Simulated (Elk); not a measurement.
**Collinear magnetic orders of CeNiC2 with Elk**

A self-consistent run ends on one state, which hangs on the start. Several orders of CeNiC2 are started in Elk and their energies compared.

Calculated with Elk 11.2.3 (patched build); PBE with U = 6.70 eV, J = 0.70 eV on Ce f; all-electron APW+lo, Dirac cores, scalar-relativistic bands.

## (1) The starting structure

Symmetry: Amm2, No. 38, orthorhombic system. The conventional cell has a = 3.863 Å, b = 4.509 Å, c = 6.059 Å, α = 90.00°, β = 90.00°, γ = 90.00°. Nearest to Ce lie 8 C at 2.73 to 2.78 Å and 6 Ni at 3.04 to 3.07 Å. Ni has 4 C at 1.95 to 2.00 Å and 6 Ce at 3.04 to 3.07 Å nearest. Nearest to C lie 1 C at 1.38 Å and 2 Ni at 1.95 to 2.00 Å and 4 Ce at 2.73 to 2.78 Å. Farther neighbours are not listed.

The cell comes from a database of computed structures and need not be the stable phase.

## (2) Start 1: ferro ++

The parallel start comes first: it fits the smallest cell, keeps the most symmetry and shows whether parallel moments form. A Hubbard U of customary size acts on the open shell; it was not fitted to this crystal.

The last three numbers of an atom's line are a seed field in its sphere. It points against the wanted moment and shrinks by the factor reducebf each loop.

elk.in

```
tasks
  0
  33
  73

xctype
  20

reducebf
  0.6

epsengy
  1e-05

maxscl
  100

rgkmax
  7.0

nempty
  8

swidth
  0.003

lmaxi
  3

spinpol
  .true.

sppath
  './'

avec
  7.30014053970 0.00000000000 0.00000000000
  0.00000000000 4.26035649826 5.72479911206
  0.00000000000 -4.26035649826 5.72479911206

atoms
  3
  'Ce.in'
  1
  0.0000000000 0.9933555900 0.9933555900   0.000000 0.000000 -0.100000
  'Ni.in'
  1
  0.5000000000 0.5989025200 0.5989025200   0.000000 0.000000 -0.100000
  'C.in'
  2
  0.5000000000 0.4423123600 0.1370295300   0.000000 0.000000 0.000000
  0.5000000000 0.1370295300 0.4423123600   0.000000 0.000000 0.000000

ngridk
  8 8 8

dft+u
  1 1
  1 3 0.246220 0.025725

plot3d
  0 0 0
  1 0 0
  0 1 0
  0 0 1
  20 19 19
```

Started as:

```sh
> OMP_NUM_THREADS=8 elk
```

Numbers of over 12 decimals in the logs are rounded to 6 here.

What it wrote:

```text
Warning(init1): few empty states an atom for a second variation :    8.000000000
 they are its basis, with spin, DFT+U, afieldc (12 by default), in Hartree-Fock and RDMFT; 30 and more for pressures
Warning(linengy): could not find 1 linearisation energies in s.c. loop 1
Warning(linengy): could not find 1 linearisation energies in s.c. loop 2
Warning(linengy): could not find 1 linearisation energies in s.c. loop 3
Warning(linengy): could not find 1 linearisation energies in s.c. loop 4
Warning(linengy): could not find 1 linearisation energies in s.c. loop 5
Warning(linengy): could not find 1 linearisation energies in s.c. loop 6
Warning(linengy): could not find 1 linearisation energies in s.c. loop 7
Warning(linengy): could not find 1 linearisation energies in s.c. loop 8
Warning(linengy): could not find 1 linearisation energies in s.c. loop 9
Warning(linengy): could not find 1 linearisation energies in s.c. loop 10
Warning(linengy): could not find 1 linearisation energies in s.c. loop 11
Warning(linengy): could not find 1 linearisation energies in s.c. loop 12
Warning(linengy): could not find 1 linearisation energies in s.c. loop 13
Warning(linengy): could not find 1 linearisation energies in s.c. loop 14
Warning(linengy): could not find 1 linearisation energies in s.c. loop 15
Warning(linengy): could not find 1 linearisation energies in s.c. loop 16
Warning(linengy): could not find 1 linearisation energies in s.c. loop 17
Warning(linengy): could not find 1 linearisation energies in s.c. loop 18
Warning(linengy): could not find 1 linearisation energies in s.c. loop 19
Warning(linengy): could not find 1 linearisation energies in s.c. loop 20
Warning(linengy): could not find 1 linearisation energies in s.c. loop 21
Warning(linengy): could not find 1 linearisation energies in s.c. loop 22
Warning(linengy): could not find 1 linearisation energies in s.c. loop 23
Warning(linengy): could not find 1 linearisation energies in s.c. loop 24
Warning(linengy): could not find 1 linearisation energies in s.c. loop 25
Warning(gndstate): core states of species 1 leak from the muffin-tin :   0.1349992751E-03
Warning(gndstate): core states of species 2 leak from the muffin-tin :   0.3389028406E-03
Warning(gndstate): core states of species 3 leak from the muffin-tin :   0.3899727906E-03
Warning(gndstate): forces or DFT+U at lmaxo under 8 : 6
  [figures from our tests cut]: type lmaxo 8 and lmaxapw 10

--- INFO.OUT ---
┌─────────────────────────┐
│ Elk code version 11.2.3 │
└─────────────────────────┘

All units are atomic (Hartree, Bohr, etc.)

┌─────────────────────────────────────────────────┐
│ Ground-state run starting from atomic densities │
└─────────────────────────────────────────────────┘

Lattice vectors :
   7.300140540       0.000000000       0.000000000
   0.000000000       4.260356498       5.724799112
   0.000000000      -4.260356498       5.724799112

Reciprocal lattice vectors :
  0.8606937460       0.000000000      -0.000000000
  -0.000000000      0.7374013548      0.5487690646
   0.000000000     -0.7374013548      0.5487690646

Unit cell volume      :    356.0962579
Brillouin zone volume :   0.6965819156

Muffin-tin inner radius fraction :   0.1000000000E-01

Nuclei treated as point charges

Species : 1 (Ce)
 parameters loaded from : Ce.in
 name : cerium
 nuclear charge    :   -58.00000000
 electronic charge :    58.00000000
 atomic mass :    255415.8431
 muffin-tin radius :    2.800000000
 number of radial points in muffin-tin :   1393
 inner part over the whole radius :   0.9900370278E-02
 number on inner part of muffin-tin    :    996
 approximate nuclear radius :   0.9281611070E-04
 number of mesh points to nuclear radius :    506
 atomic positions (lattice), magnetic fields (Cartesian) :
  1 :   0.00000000  0.00000000  0.00000000    0.00000000  0.00000000 -0.10000000

Species : 2 (Ni)
 parameters loaded from : Ni.in
 name : nickel
 nuclear charge    :   -28.00000000
 electronic charge :    28.00000000
 atomic mass :    106991.5231
 muffin-tin radius :    2.369196206
 number of radial points in muffin-tin :    993
 inner part over the whole radius :   0.9982190043E-02
 number on inner part of muffin-tin    :    701
 approximate nuclear radius :   0.7325707712E-04
 number of mesh points to nuclear radius :    335
 atomic positions (lattice), magnetic fields (Cartesian) :
  1 :   0.50000000  0.60554693  0.60554693    0.00000000  0.00000000 -0.10000000

Species : 3 (C)
 parameters loaded from : C.in
 name : carbon
 nuclear charge    :   -6.000000000
 electronic charge :    6.000000000
 atomic mass :    21894.16674
 muffin-tin radius :    1.259241296
 number of radial points in muffin-tin :    593
 inner part over the whole radius :   0.9840813855E-02
 number on inner part of muffin-tin    :    401
 approximate nuclear radius :   0.4747601631E-04
 number of mesh points to nuclear radius :    170
 atomic positions (lattice), magnetic fields (Cartesian) :
  1 :   0.50000000  0.44895677  0.14367394    0.00000000  0.00000000  0.00000000
  2 :   0.50000000  0.14367394  0.44895677    0.00000000  0.00000000  0.00000000

Total number of atoms per unit cell :    4
Total muffin-tin volume :    164.3850602
 ratio of muffin-tin to unit cell volume :   0.4616309679

Spin treatment :
 spin-polarised
 global magnetic field (Cartesian) :    0.000000000       0.000000000       0.000000000
 collinear magnetisation in z-direction

Number of Bravais lattice symmetries :    8
Number of crystal symmetries         :    4
Crystal has no inversion symmetry
Complex Hermitian eigensolver will be used

k-point grid :      8     8     8
k-point offset :    0.000000000       0.000000000       0.000000000
k-point set is reduced with full crystal symmetry group
Total number of k-points :      180

Muffin-tin radius times maximum |G+k| :    7.000000000
 using average radius
Maximum |G+k| for APW functions       :    3.642191711
Maximum (1/2)|G+k|²                   :    6.632780231
Maximum |G| for potential and density :    12.00000000
Constant for pseudocharge density :    8
 order of it for each species :   15  15  11
 order of it for pair densities of each species (exact exchange by exxq0 0: 15) :   15  15   4
Radial integration step length :    1

G-vector grid sizes :     28    28    28
Number of G-vectors :    10403

Maximum angular momentum used for
 APW functions            :    8
 outer part of muffin-tin :    6
 inner part of muffin-tin :    3

Total nuclear charge    :   -98.00000000
Total core charge       :    62.00000000
Total valence charge    :    36.00000000
Total excess charge     :    0.000000000
Total electronic charge :    98.00000000

Effective Wigner radius, rₛ :   0.9537127198

[...]
species : 3 (C)
   atom 1                    :   0.4952226315E-01
   atom 2                    :   0.4952226315E-01
 total in muffin-tins        :    1.008351895
 total moment                :    1.108403813

┌─────────────────┐
│ Loop number : 2 │
└─────────────────┘

Energies :
 Fermi                       :     0.239379
 sum of occupied eigenvalues :     -6376.6845803305
 electron kinetic            :      11118.818489481
 core electron kinetic       :      10894.598542159
 Coulomb                     :     -21293.905251757
 Coulomb potential           :     -17163.516074976
 nuclear-nuclear             :     -1091.1053655373
 electron-nuclear            :     -23263.688176978
 Hartree                     :      3060.8882907581
 Madelung                    :     -12712.147214269
 xc potential                :     -331.94213736907
 xc effective B-field        :    -0.18903331892095E-01
 external B-field            :      0.000000
 exchange                    :     -279.21194944406
 correlation                 :     -4.956169
 DFT+U                       :     0.59631260351497E-04
 electron entropic           :    -0.13847960335172E-02
 total energy                :     -10459.256205404
 (external B-field energy excluded from total)

Density of states at Fermi energy :    46.71113063
 (states/Hartree/unit cell)

Estimated indirect band gap :   0.5053831824E-03
 from k-point 169 to k-point 58
Estimated direct band gap   :   0.3655354715E-02
 at k-point 1

Charges :
 core                        :    62.00000000
 valence                     :    36.00000000
 interstitial                :    7.436570767
 muffin-tins (core leakage)
  species : 1 (Ce)
   atom 1                    :    54.20305703     (  0.1873431367E-03)
  species : 2 (Ni)
   atom 1                    :    27.99531198     (  0.3427563369E-03)
  species : 3 (C)
   atom 1                    :    4.182530111     (  0.3908889891E-03)
   atom 2                    :    4.182530111     (  0.3908889891E-03)
 total in muffin-tins        :    90.56342923
 total calculated charge     :    97.99586700
 total charge                :    98.00000000
 error                       :   0.4132998140E-02

Moments :
 interstitial                :   0.9462337084E-01
 muffin-tins
  species : 1 (Ce)
   atom 1                    :   0.9141635318E-01
  species : 2 (Ni)
   atom 1                    :   0.7977424032
  species : 3 (C)
   atom 1                    :   0.4662063332E-01
   atom 2                    :   0.4662063332E-01
 total in muffin-tins        :   0.9824000230
 total moment                :    1.077023394

RMS change in Kohn-Sham potential (target) :    4.018397582     (  0.1000000000E-05)
Absolute change in total energy (target)   :    4.595542851     (  0.1000000000E-04)

[... loops 3 to 23 left out ...]

┌──────────────────┐
│ Loop number : 24 │
└──────────────────┘

Energies :
 Fermi                       :     0.391038
 sum of occupied eigenvalues :     -6374.9260781508
 electron kinetic            :      11132.248834144
 core electron kinetic       :      10892.055867113
 Coulomb                     :     -21309.962471474
 Coulomb potential           :     -17135.880712938
 nuclear-nuclear             :     -1091.1053655373
 electron-nuclear            :     -23323.709473549
 Hartree                     :      3104.8523676122
 Madelung                    :     -12742.022115005
 xc potential                :     -371.26383555535
 xc effective B-field        :    -0.30363602522436E-01
 external B-field            :      0.000000
 exchange                    :     -279.78615593112
 correlation                 :     -4.988962
 DFT+U                       :     0.101245
 electron entropic           :    -0.15115353417070E-02
 total energy                :     -10462.389022573
 (external B-field energy excluded from total)

Density of states at Fermi energy :    52.88089303
 (states/Hartree/unit cell)

Estimated indirect band gap :   0.2909144945E-03
 from k-point 96 to k-point 8
Estimated direct band gap   :   0.9864148697E-03
 at k-point 122

Charges :
 core                        :    62.00000000
 valence                     :    36.00000000
 interstitial                :    7.146472488
 muffin-tins (core leakage)
  species : 1 (Ce)
   atom 1                    :    55.78151207     (  0.1349992732E-03)
  species : 2 (Ni)
   atom 1                    :    27.68174864     (  0.3389028489E-03)
  species : 3 (C)
   atom 1                    :    3.695133405     (  0.3899727882E-03)
   atom 2                    :    3.695133405     (  0.3899727882E-03)
 total in muffin-tins        :    90.85352751
 total calculated charge     :    97.99715440
 total charge                :    98.00000000
 error                       :   0.2845596960E-02

Moments :
 interstitial                :   0.3470293297E-01
 muffin-tins
  species : 1 (Ce)
   atom 1                    :   0.9822943101
  species : 2 (Ni)
   atom 1                    :   0.1890191151E-01
  species : 3 (C)
   atom 1                    :  -0.3417059284E-02
   atom 2                    :  -0.3417059284E-02
 total in muffin-tins        :   0.9943621030
 total moment                :    1.029065036

RMS change in Kohn-Sham potential (target) :   0.3167831623E-06 (  0.1000000000E-05)
Absolute change in total energy (target)   :   0.8527040336E-05 (  0.1000000000E-04)

Convergence targets achieved

┌──────────────────┐
│ Loop number : 25 │
└──────────────────┘

Energies :
 Fermi                       :     0.391038
 sum of occupied eigenvalues :     -6374.9260811723
 electron kinetic            :      11132.248837957
 core electron kinetic       :      10892.055867112
 Coulomb                     :     -21309.962478601
 Coulomb potential           :     -17135.880711846
 nuclear-nuclear             :     -1091.1053655373
 electron-nuclear            :     -23323.709488777
 Hartree                     :      3104.8523757132
 Madelung                    :     -12742.022122678
 xc potential                :     -371.26384365473
 xc effective B-field        :    -0.30363533053251E-01
 external B-field            :      0.000000
 exchange                    :     -279.78615621777
 correlation                 :     -4.988962
 DFT+U                       :     0.101245
 electron entropic           :    -0.15115369860026E-02
 total energy                :     -10462.389026177
 (external B-field energy excluded from total)

Density of states at Fermi energy :    52.88095761
 (states/Hartree/unit cell)

Estimated indirect band gap :   0.2907375235E-03
 from k-point 96 to k-point 8
Estimated direct band gap   :   0.9858670853E-03
 at k-point 122

Charges :
 core                        :    62.00000000
 valence                     :    36.00000000
 interstitial                :    7.146472419
 muffin-tins (core leakage)
  species : 1 (Ce)
   atom 1                    :    55.78151214     (  0.1349992751E-03)
  species : 2 (Ni)
   atom 1                    :    27.68174873     (  0.3389028406E-03)
  species : 3 (C)
   atom 1                    :    3.695133353     (  0.3899727906E-03)
   atom 2                    :    3.695133353     (  0.3899727906E-03)
 total in muffin-tins        :    90.85352758
 total calculated charge     :    97.99715440
 total charge                :    98.00000000
 error                       :   0.2845596408E-02

Moments :
 interstitial                :   0.3469803880E-01
 muffin-tins
  species : 1 (Ce)
   atom 1                    :   0.9822898015
  species : 2 (Ni)
   atom 1                    :   0.1888975256E-01
  species : 3 (C)
   atom 1                    :  -0.3416722566E-02
   atom 2                    :  -0.3416722566E-02
 total in muffin-tins        :   0.9943461089
 total moment                :    1.029044148

┌──────────────────────────────┐
│ Self-consistent loop stopped │
└──────────────────────────────┘

Warning : core states of species 1 leak from the muffin-tin :   0.1349992751E-03

Warning : core states of species 2 leak from the muffin-tin :   0.3389028406E-03

Warning : core states of species 3 leak from the muffin-tin :   0.3899727906E-03

Warning : forces or DFT+U at lmaxo under 8 : 6

Wrote STATE.OUT
```

Run time: 7.7 min. Hardware: 8 threads of Arm Neoverse V1, shared host; peak memory 0.99 GiB; 58 min of CPU time.

Spin moment in the muffin-tin sphere by atom:

| atom | spin moment in the muffin-tin sphere (μB) |
| --- | --- |
| Ce1 | 0.982 |
| Ni2 | 0.019 |
| C3 | -0.003 |
| C4 | -0.003 |

Read from the output:

```
density of states at the Fermi level : 1.943 states/eV/cell
moment between the spheres           : 0.03470 μB
magnetization                        : 1.029 μB
final state                          : ferromagnetic
```

The moments seeded on 1 Ni atom fell under 0.15 μB.

After 25 cycles the largest moment stands at 0.982 μB.

(Part 1 of 2 ends here.)

[Logs and program files are shortened in this print: banners, set-up blocks, solver, clock and traceback lines can be left out without a mark of their own.]

[Logs are printed without paths, hosts, clocks, repeated set-up lines and the standing remarks that a program may print on its own settings, such as how far it seeks lower states.]

[Hosts, paths, dates, database ids (printed as entryN), source tags and the programs' standing remarks are cut or masked in the printed files.]

[Where a cell is said to come from a database of computed structures, the database is the Materials Project.]
